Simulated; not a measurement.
# V_Cl-H (+1) in a 40-atom cell of ThCl4 (I4_1/amd)

Aim: the structure, spin and electronic states of V_Cl-H in ThCl4 (I4_1/amd) with charge +1. The model is a cell of 40 host atoms with 1 Cl taken out and 1 H put in.

Main program and level: unnamed code; plane-wave PAW DFT, PBEsol and r2SCAN; relaxation and single points of a defect supercell at fixed charge in a uniform background.

### 1. The starting structure

The cell holds 40 atoms: 8 Th, 31 Cl and 1 H. Its edges and angles: a = 11.295 Å, b = 11.295 Å, c = 11.947 Å, α = 58.1°, β = 58.1°, γ = 63.9°. It derives from ThCl4 (space group I4_1/amd). Nearest the centre at fractional (0.621, 0.306, 0.694): H40 at 1.03 Å, Th7 at 2.71 Å, Th4 at 2.89 Å, Cl35 at 3.13 Å, Cl23 at 3.16 Å, Cl18 at 3.46 Å, Cl29 at 3.46 Å, Cl12 at 3.61 Å. The cell carries charge +1.

Known beforehand: the electronic dielectric constant, (4.06, 4.06, 3.65), and the static one, (11.69, 11.69, 6.61), from a response run on this crystal (DFPT, PBEsol) at that run's own cell.

The cell's shortest repeat is 11.3 Å.

The total moment is held at 1 μB.

### 2. Relaxation, PBEsol

Each atom starts 0.03 Å or so off its site in a random direction: a symmetric start keeps its symmetry, and would miss off-centre moves and Jahn–Teller distortions. Forces are taken at one point at (¼, ¼, ¼). The cell holds 1 electron fewer than the neutral one, with a uniform background that keeps it neutral on the whole. The electron count is odd, so at least one spin is unpaired; this run locks the moment at 1 μB.

Contents of qp1_M1.relax/input.yaml:

```yaml
crystal:
  lattice:
    - [0.0, 8.44763865, 7.49706721]
    - [8.44763865, 0.0, 7.49706721]
    - [8.44763865, 8.44763865, 0.0]
  atoms:
    - { symbol: Th, position: [0.125, 0.625, 0.875] }
    - { symbol: Th, position: [0.375, 0.875, 0.125] }
    - { symbol: Th, position: [0.625, 0.125, 0.375] }
    - { symbol: Th, position: [0.875, 0.375, 0.625] }
    - { symbol: Th, position: [0.0, 0.0, 0.0] }
    - { symbol: Th, position: [0.25, 0.25, 0.25] }
    - { symbol: Th, position: [0.5, 0.5, 0.5] }
    - { symbol: Th, position: [0.75, 0.75, 0.75] }
    - { symbol: Cl, position: [0.12067919, 0.80618994, 0.19381006] }
    - { symbol: Cl, position: [0.37067919, 0.05618994, 0.44381006] }
    - { symbol: Cl, position: [0.62067919, 0.30618994, 0.69381006] }
    - { symbol: Cl, position: [0.87067919, 0.55618994, 0.94381006] }
    - { symbol: Cl, position: [0.24567919, 0.43118994, 0.75432081] }
    - { symbol: Cl, position: [0.49567919, 0.68118994, 0.00432081] }
    - { symbol: Cl, position: [0.74567919, 0.93118994, 0.25432081] }
    - { symbol: Cl, position: [0.99567919, 0.18118994, 0.50432081] }
    - { symbol: Cl, position: [0.12932081, 0.44381006, 0.37067919] }
    - { symbol: Cl, position: [0.37932081, 0.69381006, 0.62067919] }
    - { symbol: Cl, position: [0.62932081, 0.94381006, 0.87067919] }
    - { symbol: Cl, position: [0.87932081, 0.19381006, 0.12067919] }
    - { symbol: Cl, position: [0.00432081, 0.81881006, 0.68118994] }
    - { symbol: Cl, position: [0.25432081, 0.06881006, 0.93118994] }
    - { symbol: Cl, position: [0.50432081, 0.31881006, 0.18118994] }
    - { symbol: Cl, position: [0.75432081, 0.56881006, 0.43118994] }
    - { symbol: Cl, position: [0.06881006, 0.25432081, 0.74567919] }
    - { symbol: Cl, position: [0.31881006, 0.50432081, 0.99567919] }
    - { symbol: Cl, position: [0.56881006, 0.75432081, 0.24567919] }
    - { symbol: Cl, position: [0.81881006, 0.00432081, 0.49567919] }
    - { symbol: Cl, position: [0.19381006, 0.87932081, 0.80618994] }
    - { symbol: Cl, position: [0.44381006, 0.12932081, 0.05618994] }
    - { symbol: Cl, position: [0.69381006, 0.37932081, 0.30618994] }
    - { symbol: Cl, position: [0.94381006, 0.62932081, 0.55618994] }
    - { symbol: Cl, position: [0.05618994, 0.37067919, 0.12932081] }
    - { symbol: Cl, position: [0.30618994, 0.62067919, 0.37932081] }
    - { symbol: Cl, position: [0.55618994, 0.87067919, 0.62932081] }
    - { symbol: Cl, position: [0.80618994, 0.12067919, 0.87932081] }
    - { symbol: Cl, position: [0.18118994, 0.99567919, 0.31881006] }
    - { symbol: Cl, position: [0.43118994, 0.24567919, 0.56881006] }
    - { symbol: Cl, position: [0.68118994, 0.49567919, 0.81881006] }
    - { symbol: Cl, position: [0.93118994, 0.74567919, 0.06881006] }
  supercell: [1, 1, 1]
  defects:
    - { vacancy: 10 }
    - { interstitial: { symbol: H, position: [0.574666, 0.379656, 0.620344] } }
total_charge: 1
basis:
  ecutwfc: 420
  xc_grid: 2
hamiltonian:
  xc: pbesol
kpoints:
  mp_grid: { grid: [1, 1, 1], shift: [0.25, 0.25, 0.25] }
magnetization:
  spin_polarized: true
  initial_magnetization: 1
  spin_locking: { lock_magnetization: hard }
scf:
  occupations: { method: fixed }
  max_iter: 100
output:
  forces: true
  charged_corrections:
    epsilon: [4.06, 4.06, 3.65]
    static_epsilon: [11.69, 11.69, 6.61]
    defect_position: [0.620679, 0.30619, 0.69381]
relax:
  f_tol: 0.02
  max_steps: 80
  random_displacement: { amplitude: 0.03, seed: 154 }
checkpoint:
  write: "../qp1_M1.relax.run"
  compress: false
  write_wavefunctions: true
  write_every: 100000
```

The run is started by

```console
$ dft run input.yaml --threads 4 --pin off --max-ram 7536MiB --backend cpu --events-out ev --progress --plain --runs-dir out
```

Numbers of over 12 decimals in the logs are rounded to 6 here.

Log:

```text
[... repeated set-up lines and file paths are left out, and long positions are rounded to six places ...]
Engine: dft, aarch64-unknown-linux-gnu
Pseudopotentials: kind: paw
Pseudopotential: Th, paw, valence charge 12, recommended cutoff 420 eV (normal), Th.paw
Pseudopotential: Cl, paw, valence charge 7, recommended cutoff 420 eV (normal), Cl.paw
Pseudopotential: H, paw, valence charge 1, recommended cutoff 420 eV (normal), H.paw
Functional definition: PBEsol
  exchange = pbesol_x
  correlation = pbesol_c
Crystal: 40 atoms, lattice volume = 1070.020 Å³
Basis set: ecut = 420 eV, 20853 PW (Γ), exchange–correlation on 160×160×160 points (8 copies of the dense FFT grid, shifted against one another)
Bands: 197, of which v1, the nominal top of the filled ones, is band 157 counted from 1 (156 counted from 0)
Symmetry: 1 space group operations
k-points: 1
Non-local potential: Th, projectors of the file, l = 0: 3, l = 1: 2, l = 2: 2, l = 3: 3
Non-local potential: Cl, projectors of the file, l = 0: 2, l = 1: 2, l = 2: 2
Non-local potential: H, projectors of the file, l = 0: 2, l = 1: 1
PAW form: soft (Blöchl's): semilocal exchange-correlation on the pseudo side does not see the compensation charge
PAW frozen core: Th, regenerated for the run's functional, and the local potential with it (the file was generated under x = pbe(κ = 0.804, μ = 0.219515), c = pbe(β = 0.066725))
PAW frozen core: Cl, regenerated for the run's functional, and the local potential with it (the file was generated under x = pbe(κ = 0.804, μ = 0.219515), c = pbe(β = 0.066725))
PAW one-centre angular grid: Th, 590 points (default); XC on 64 Gauss nodes
PAW one-centre angular grid: Cl, 110 points (default); XC on 64 Gauss nodes
PAW one-centre angular grid: H, 110 points (default); XC on 64 Gauss nodes
Initial density: superposition of atomic densities (chi_scale 0.1, normalization cell, long waves kept (reshape's long-wave potential 0.11 eV rms))
Starting moments: Σ|m| = 1 μB on 40 of 40 sites
Initial wavefunctions: pseudopotential atomic-orbital guess
Functional: x = pbesol(κ = 0.804, μ = 0.123457), c = pbesol(β = 0.046)
SCF iter   1: F=—  HF=-137467.008978 eV  |F-HF|=—  |Δ(HF+E_count)|=         —  Δρ=4.39e-2 (↑4.39e-2 ↓4.38e-2)  dr2=2.73e2  dr2_m=1.37e-2  M=1.000 μB ∫|m|=1.030 μB  β_m=0.30  ethr=3.10e-3  ⟨swp⟩=4.0  Hψ=1254  notcnv=0  defer=70
preconditioner: auto → Resta (q_TF=auto, 2.223 Å⁻¹)  ε∞=6.9  [insulator: Δε(μ)=0.174 eV  Ē_g=8.038 eV  n_scr=188 (ndim 8)  ℏωp=19.5 eV  f_vac=0.019  ε∞_Penn≈6.9]
spin=Collinear: Resta preconditioning applied to the charge; magnetization (m = ρ↑ − ρ↓) channel mixes plain (no charge-response kernel on spin).
SCF iter   2: F=—  HF=-137439.574557 eV  |F-HF|=—  |Δ(HF+E_count)|=    2.74e1  Δρ=1.32e-2 (↑1.31e-2 ↓1.32e-2)  dr2=1.58e1  dr2_m=8.55e-3  M=1.000 μB ∫|m|=1.030 μB  β_m=0.32  ethr=3.10e-3  ⟨swp⟩=5.0  Hψ=1062  notcnv=0  defer=47
SCF iter   3: F=—  HF=-137437.119886 eV  |F-HF|=—  |Δ(HF+E_count)|=    2.45e0  Δρ=8.66e-3 (↑8.66e-3 ↓8.51e-3)  dr2=6.54e0  dr2_m=3.59e-3  M=1.000 μB ∫|m|=1.041 μB  β_m=0.55  ethr=3.10e-3  ⟨swp⟩=4.0  Hψ=644  notcnv=0  defer=62
SCF iter   4: F=—  HF=-137435.833121 eV  |F-HF|=—  |Δ(HF+E_count)|=    1.29e0  Δρ=8.48e-3 (↑2.03e-3 ↓8.48e-3)  dr2=1.92e0  dr2_m=1.64e-1  M=1.000 μB ∫|m|=1.132 μB  β_m=0.64  ethr=2.09e-3  ⟨swp⟩=4.5  Hψ=720  notcnv=0  defer=70
SCF iter   5: F=—  HF=-137435.627707 eV  |F-HF|=—  |Δ(HF+E_count)|=   2.05e-1  Δρ=3.72e-3 (↑1.41e-3 ↓3.72e-3)  dr2=4.88e-1  dr2_m=3.36e-2  M=1.000 μB ∫|m|=1.083 μB  β_m=0.82  ethr=6.15e-4  ⟨swp⟩=4.0  Hψ=377  notcnv=0  defer=76
SCF iter   6: F=—  HF=-137435.677767 eV  |F-HF|=—  |Δ(HF+E_count)|=   5.01e-2  Δρ=6.03e-3 (↑4.88e-4 ↓6.03e-3)  dr2=9.80e-1  dr2_m=8.92e-2  M=1.000 μB ∫|m|=1.076 μB  β_m=0.85  ethr=1.56e-4  ⟨swp⟩=7.5  Hψ=757  notcnv=0  defer=77
SCF iter   7: F=—  HF=-137435.638743 eV  |F-HF|=—  |Δ(HF+E_count)|=   3.90e-2  Δρ=2.48e-3 (↑3.62e-4 ↓2.48e-3)  dr2=1.72e-1  dr2_m=1.47e-2  M=1.000 μB ∫|m|=1.055 μB  β_m=0.92  ethr=1.56e-4  ⟨swp⟩=4.0  Hψ=438  notcnv=0  defer=73
SCF iter   8: F=—  HF=-137435.633353 eV  |F-HF|=—  |Δ(HF+E_count)|=   5.39e-3  Δρ=3.70e-4 (↑1.77e-4 ↓3.70e-4)  dr2=5.05e-3  dr2_m=2.65e-4  M=1.000 μB ∫|m|=1.058 μB  β_m=0.89  ethr=5.49e-5  ⟨swp⟩=4.5  Hψ=342  notcnv=0  defer=77
SCF iter   9: F=—  HF=-137435.635760 eV  |F-HF|=—  |Δ(HF+E_count)|=   2.41e-3  Δρ=4.08e-4 (↑7.72e-5 ↓4.08e-4)  dr2=5.49e-3  dr2_m=4.22e-4  M=1.000 μB ∫|m|=1.060 μB  β_m=0.89  ethr=1.61e-6  ⟨swp⟩=4.0  Hψ=592  notcnv=0  defer=77
SCF iter  10: F=—  HF=-137435.635842 eV  |F-HF|=—  |Δ(HF+E_count)|=   8.12e-5  Δρ=3.18e-4 (↑2.72e-5 ↓3.18e-4)  dr2=3.31e-3  dr2_m=2.55e-4  M=1.000 μB ∫|m|=1.060 μB  β_m=0.83  ethr=1.61e-6  ⟨swp⟩=2.0  Hψ=328  notcnv=0  defer=77
SCF iter  11: F=—  HF=-137435.635707 eV  |F-HF|=—  |Δ(HF+E_count)|=   1.35e-4  Δρ=5.67e-5 (↑1.36e-5 ↓5.67e-5)  dr2=1.30e-4  dr2_m=7.86e-6  M=1.000 μB ∫|m|=1.059 μB  β_m=0.91  ethr=1.06e-6  ⟨swp⟩=1.0  Hψ=325  notcnv=0  defer=77
SCF iter  12: F=—  HF=-137435.635721 eV  |F-HF|=—  |Δ(HF+E_count)|=   1.46e-5  Δρ=4.94e-5 (↑8.21e-6 ↓4.94e-5)  dr2=6.19e-5  dr2_m=5.78e-6  M=1.000 μB ∫|m|=1.059 μB  β_m=0.85  ethr=4.15e-8  ⟨swp⟩=2.0  Hψ=530  notcnv=0  defer=77
SCF iter  13: F=-137435.635719 eV  HF=-137435.635719 eV  |F-HF|=1.84e-7  |Δ(HF+E_count)|=   2.55e-6  Δρ=3.00e-6 (↑2.93e-6 ↓3.00e-6)  dr2=8.32e-7  dr2_m=1.34e-8  M=1.000 μB ∫|m|=1.059 μB  ethr=3.19e-9  ⟨swp⟩=3.0  Hψ=1302  notcnv=0
SCF 1 converged in 13 iterations: F = -137435.635719 eV  dr2 = 8.32e-7
  greatest PAW one-centre occupation: 0.980 electrons in one spin orbital (limit 2), on the Th atom at site 6 (counted from 0), in its partial waves of l = 0
relax step   1: F+E_penalty+E_count = -137435.63571893 eV  Δ(F+E_penalty+E_count) = +0.000e0 eV  max|allowed force component| = 7.507e0 eV/Å  Δτ_max = 0.0000 Å  (13 SCF iters, dr2 threshold 1.00e-5 eV, accepted)
[... the SCF cycles and remarks between the steps are left out from here to the last step ...]
relax step   2: F+E_penalty+E_count = -137437.29856147 eV  Δ(F+E_penalty+E_count) = -1.663e0 eV  max|allowed force component| = 1.605e0 eV/Å  Δτ_max = 0.1948 Å  (9 SCF iters, dr2 threshold 1.00e-4 eV, accepted)
relax step   3: F+E_penalty+E_count = -137437.83091029 eV  Δ(F+E_penalty+E_count) = -5.323e-1 eV  max|allowed force component| = 5.336e-1 eV/Å  Δτ_max = 0.1949 Å  (6 SCF iters, dr2 threshold 1.00e-4 eV, accepted)
relax step   4: F+E_penalty+E_count = -137437.99450430 eV  Δ(F+E_penalty+E_count) = -1.636e-1 eV  max|allowed force component| = 2.854e-1 eV/Å  Δτ_max = 0.2000 Å  (6 SCF iters, dr2 threshold 1.78e-5 eV, accepted)
[...]
NSCF: frozen V_eff on 1 k-points
the band table was solved once a step of the walk had ended and its energy, with any forces and stress, was formed, with the checks that follow a solve (1995 applications of the Hamiltonian). They found nothing against the state; [...]
SCF converged after 6 iterations
Stability checked in part: among states of this total moment the steps that led to this state did not find it unstable. No probe was made; neither looks for a lower state of another moment (fixed_total_moment; see scf.lower_state_search)
Magnetization: 1.0000 μB (157.0000 up, 156.0000 down)
Absolute magnetization: 1.0406 μB (∫|ρ↑−ρ↓|, with the PAW one-centre terms)
Spin contamination: 0.0029 ħ² per cell (⟨S²⟩ above its minimum at these occupations)
Per-site moments (μB) at R_I (Å): [(0.00616441, 1.112849), (0.000619089, 1.099882), (0.000147424, 1.116903), [... 37 left out ...]
Free energy (F): -137438.198832 eV
Harris-Foulkes:  -137438.198832 eV  (|F-HF|=2.33e-9)
Internal energy: -137438.198832 eV  (E = F + TS)
E sigma→0 (E₀):  -137438.198832 eV
Fermi energy:    4.607644 (↑ 4.607644, ↓ 3.871316) eV
--- Per-component energies (eV) ---
  E_band       = -1285.894988
  E_kinetic    = 6796.225063
  E_local      = -12824.150825  (includes V_loc(G=0)·N_el)
  E_nonlocal   = 2171.644179
  E_hartree    = 4025.039849
  E_xc         = -6375.375888
  E_vxc        = -5186.406397  (∫ρ·V_xc dr)
  E_paw        = -114882.362765  (= ΣΔE_a)
  E_vpaw       = -293.288576  (= ΣTr[D̂ρ^β])
  E_aug_tail   = 0.001987  (compensation charges beyond the density's cutoff)
  E_ewald      = -16352.750455
  E_core_change = 3.530024  (= ΣΔE_core)
  E_smearing   = -0.000000  (= −TS)
  E_closure    = 0.000000  (closes the sum)
  E_deformation_potential = 12.072477  (in the stress; not in F)
  Σ components = -137438.198832   (vs F -137438.198832, Δ=0.00e0)
--- Forces (eV/Å), atoms counted from 1 ---
  atom   1  Th    -0.00363527     0.00077357     0.00219373
  atom   2  Th    -0.00174036    -0.00174401    -0.00067561
  atom   3  Th     0.00873474    -0.00062670     0.00189025
  atom   4  Th    -0.00199270     0.00612150     0.00161844
  atom   5  Th     0.00337871     0.00023605     0.00398585
  atom   6  Th    -0.00348872     0.00131146     0.00139775
  atom   7  Th     0.00092624     0.00868889    -0.00877600
  atom   8  Th     0.00146719    -0.00665604    -0.00009959
  atom   9  Cl    -0.00158827     0.00178836     0.00084154
  atom  10  Cl    -0.00018172    -0.00095964    -0.00084368
  atom  11  Cl     0.00045374     0.00321230     0.00178142
  atom  12  Cl    -0.00359974     0.00305120     0.00386359
  atom  13  Cl     0.00037653     0.00201377     0.00018234
  atom  14  Cl    -0.00132337     0.00189011    -0.00157937
  atom  15  Cl     0.00325995     0.00048531    -0.00135963
  atom  16  Cl    -0.00024273     0.00073965     0.00011308
  atom  17  Cl     0.00365431     0.00057655     0.00173446
  atom  18  Cl    -0.00076452     0.00177085     0.00008011
  atom  19  Cl     0.00018747     0.00138913    -0.00043059
  atom  20  Cl     0.00031420     0.00264076    -0.00023238
  atom  21  Cl     0.00008640    -0.00340877    -0.00319046
  atom  22  Cl    -0.00251765    -0.00298859    -0.00175789
  atom  23  Cl     0.00098137    -0.00566779    -0.00278960
  atom  24  Cl     0.00225652    -0.00177452    -0.00093822
  atom  25  Cl     0.00282869    -0.00192712     0.00087385
  atom  26  Cl     0.00039166    -0.00363715     0.00369087
  atom  27  Cl    -0.00144501     0.00061942    -0.00034720
  atom  28  Cl    -0.00112764     0.00048971    -0.00214045
  atom  29  Cl     0.00021179     0.00062933     0.00027778
  atom  30  Cl    -0.00288097    -0.00315049     0.00011036
  atom  31  Cl    -0.00048062    -0.00256717    -0.00018987
  atom  32  Cl     0.00284441    -0.00228131     0.00116234
  atom  33  Cl     0.00105257    -0.00094645    -0.00181488
  atom  34  Cl    -0.00210810     0.00447725    -0.00203367
  atom  35  Cl    -0.00039608     0.00027960    -0.00004618
  atom  36  Cl     0.00336798     0.00193944     0.00240102
  atom  37  Cl    -0.00262256    -0.00221208     0.00374685
  atom  38  Cl    -0.00144176    -0.00094247    -0.00046851
  atom  39  Cl    -0.00329242     0.00056887    -0.00054263
  atom  40  H      0.00009001    -0.00420839    -0.00169637
  max |Σ_I F_I| component: 7.14e-6 eV/Å
--- Charged-cell corrections in eV (Makov–Payne, q = +1.000 e, ε = [11.690, 11.690, 6.610]) ---
  F (periodic)     = -137438.198832  (uncorrected; the corrections below are reported, never added to it)
  E_corr1          = +0.210126  (monopole, q²α_M/2ε̄L, of the cell on which ε is isotropic)
  F Makov-Payne    = -137437.988706  (F + E_corr1; no measured alignment; for a localised charge, not one spread in a band: unchecked)
  no potential alignment in this run, which stands beside a crystal: run the host's input off dft write-host-input, and read the two finished runs by dft place-levels (neither reads a slab, a wire or a sheet, whose cell leaves a vacuum)
--- Band table (eV) ---
  k-point 0 ↑: bands = ["-33.9861", "-33.9809", "-33.9768", "-33.9357", [... 189 left out ...] "8.2047", "8.2180", "8.2288", "8.2397"]
  k-point 0 ↓: bands = ["-33.9806", "-33.9761", "-33.9443", "-33.9351", [... 189 left out ...] "8.2104", "8.2226", "8.2334", "8.2451"]
--- Relaxed structure (18 steps of the walk, 16 accepted, 0 SCFs on fresh bases) ---
  F+E_penalty+E_count = -137438.19883225 eV   max|allowed force component| = 8.776e-3 eV/Å
  atoms:
    - { symbol: Th, position: [0.121636, 0.629624, 0.875837] }
    - { symbol: Th, position: [0.379444, 0.878839, 0.119254] }
    - { symbol: Th, position: [0.627941, 0.124039, 0.370113] }
    - { symbol: Th, position: [0.911822, 0.381297, 0.616777] }
    - { symbol: Th, position: [-1.4931973928001286e-5, 0.000157, -0.001770] }
    - { symbol: Th, position: [0.256910, 0.252315, 0.241827] }
    - { symbol: Th, position: [0.482924, 0.500737, 0.493560] }
    - { symbol: Th, position: [0.751851, 0.755473, 0.746429] }
    - { symbol: Cl, position: [0.121898, 0.809324, 0.187586] }
    - { symbol: Cl, position: [0.370947, 0.061518, 0.442438] }
    - { symbol: Cl, position: [0.882050, 0.550878, 0.932033] }
    - { symbol: Cl, position: [0.253186, 0.412658, 0.772571] }
    - { symbol: Cl, position: [0.502483, 0.681206, 0.002053] }
    - { symbol: Cl, position: [0.744688, 0.932955, 0.247592] }
    - { symbol: Cl, position: [1.005105, 0.189172, 0.501159] }
    - { symbol: Cl, position: [0.147014, 0.450977, 0.358385] }
    - { symbol: Cl, position: [0.367832, 0.694791, 0.613388] }
    - { symbol: Cl, position: [0.632675, 0.949243, 0.866458] }
    - { symbol: Cl, position: [0.887123, 0.188881, 0.122021] }
    - { symbol: Cl, position: [0.001652, 0.826063, 0.681461] }
    - { symbol: Cl, position: [0.262542, 0.061759, 0.926172] }
    - { symbol: Cl, position: [0.513692, 0.315167, 0.169861] }
    - { symbol: Cl, position: [0.728740, 0.511254, 0.482328] }
    - { symbol: Cl, position: [0.086970, 0.256005, 0.749248] }
    - { symbol: Cl, position: [0.325673, 0.504918, 0.984628] }
    - { symbol: Cl, position: [0.569119, 0.747455, 0.249906] }
    - { symbol: Cl, position: [0.816816, 0.012634, 0.494625] }
    - { symbol: Cl, position: [0.195219, 0.879651, 0.804761] }
    - { symbol: Cl, position: [0.446969, 0.136001, 0.043442] }
    - { symbol: Cl, position: [0.681648, 0.387941, 0.295003] }
    - { symbol: Cl, position: [0.951355, 0.644401, 0.542389] }
    - { symbol: Cl, position: [0.049625, 0.381349, 0.136272] }
    - { symbol: Cl, position: [0.292577, 0.629803, 0.378028] }
    - { symbol: Cl, position: [0.563940, 0.865949, 0.621173] }
    - { symbol: Cl, position: [0.814315, 0.140435, 0.856746] }
    - { symbol: Cl, position: [0.185495, 1.000569, 0.312756] }
    - { symbol: Cl, position: [0.439457, 0.235506, 0.576681] }
    - { symbol: Cl, position: [0.695334, 0.497326, 0.807875] }
    - { symbol: Cl, position: [0.925985, 0.750503, 0.067318] }
    - { symbol: H, position: [0.458813, 0.362716, 0.734639] }
```

The job ended after 5.6 min (4 threads of Arm Neoverse V1, shared host; peak memory 2.4 GiB; 22 min of CPU time).

(Part 1 of 2 ends here.)

[Logs are printed without paths, hosts, clocks, repeated set-up lines and the standing remarks that a program may print on its own settings, such as how far it seeks lower states.]

[Hosts, paths, dates, database ids (printed as entryN), source tags and the programs' standing remarks are cut or masked in the printed files.]

[A defect's name tells the site on which it was built; relaxed atoms can leave that site.]

[For some hosts the program warned that the k-mesh of the response run may be too coarse for force constants and the static dielectric constant; such warnings are not shown here.]
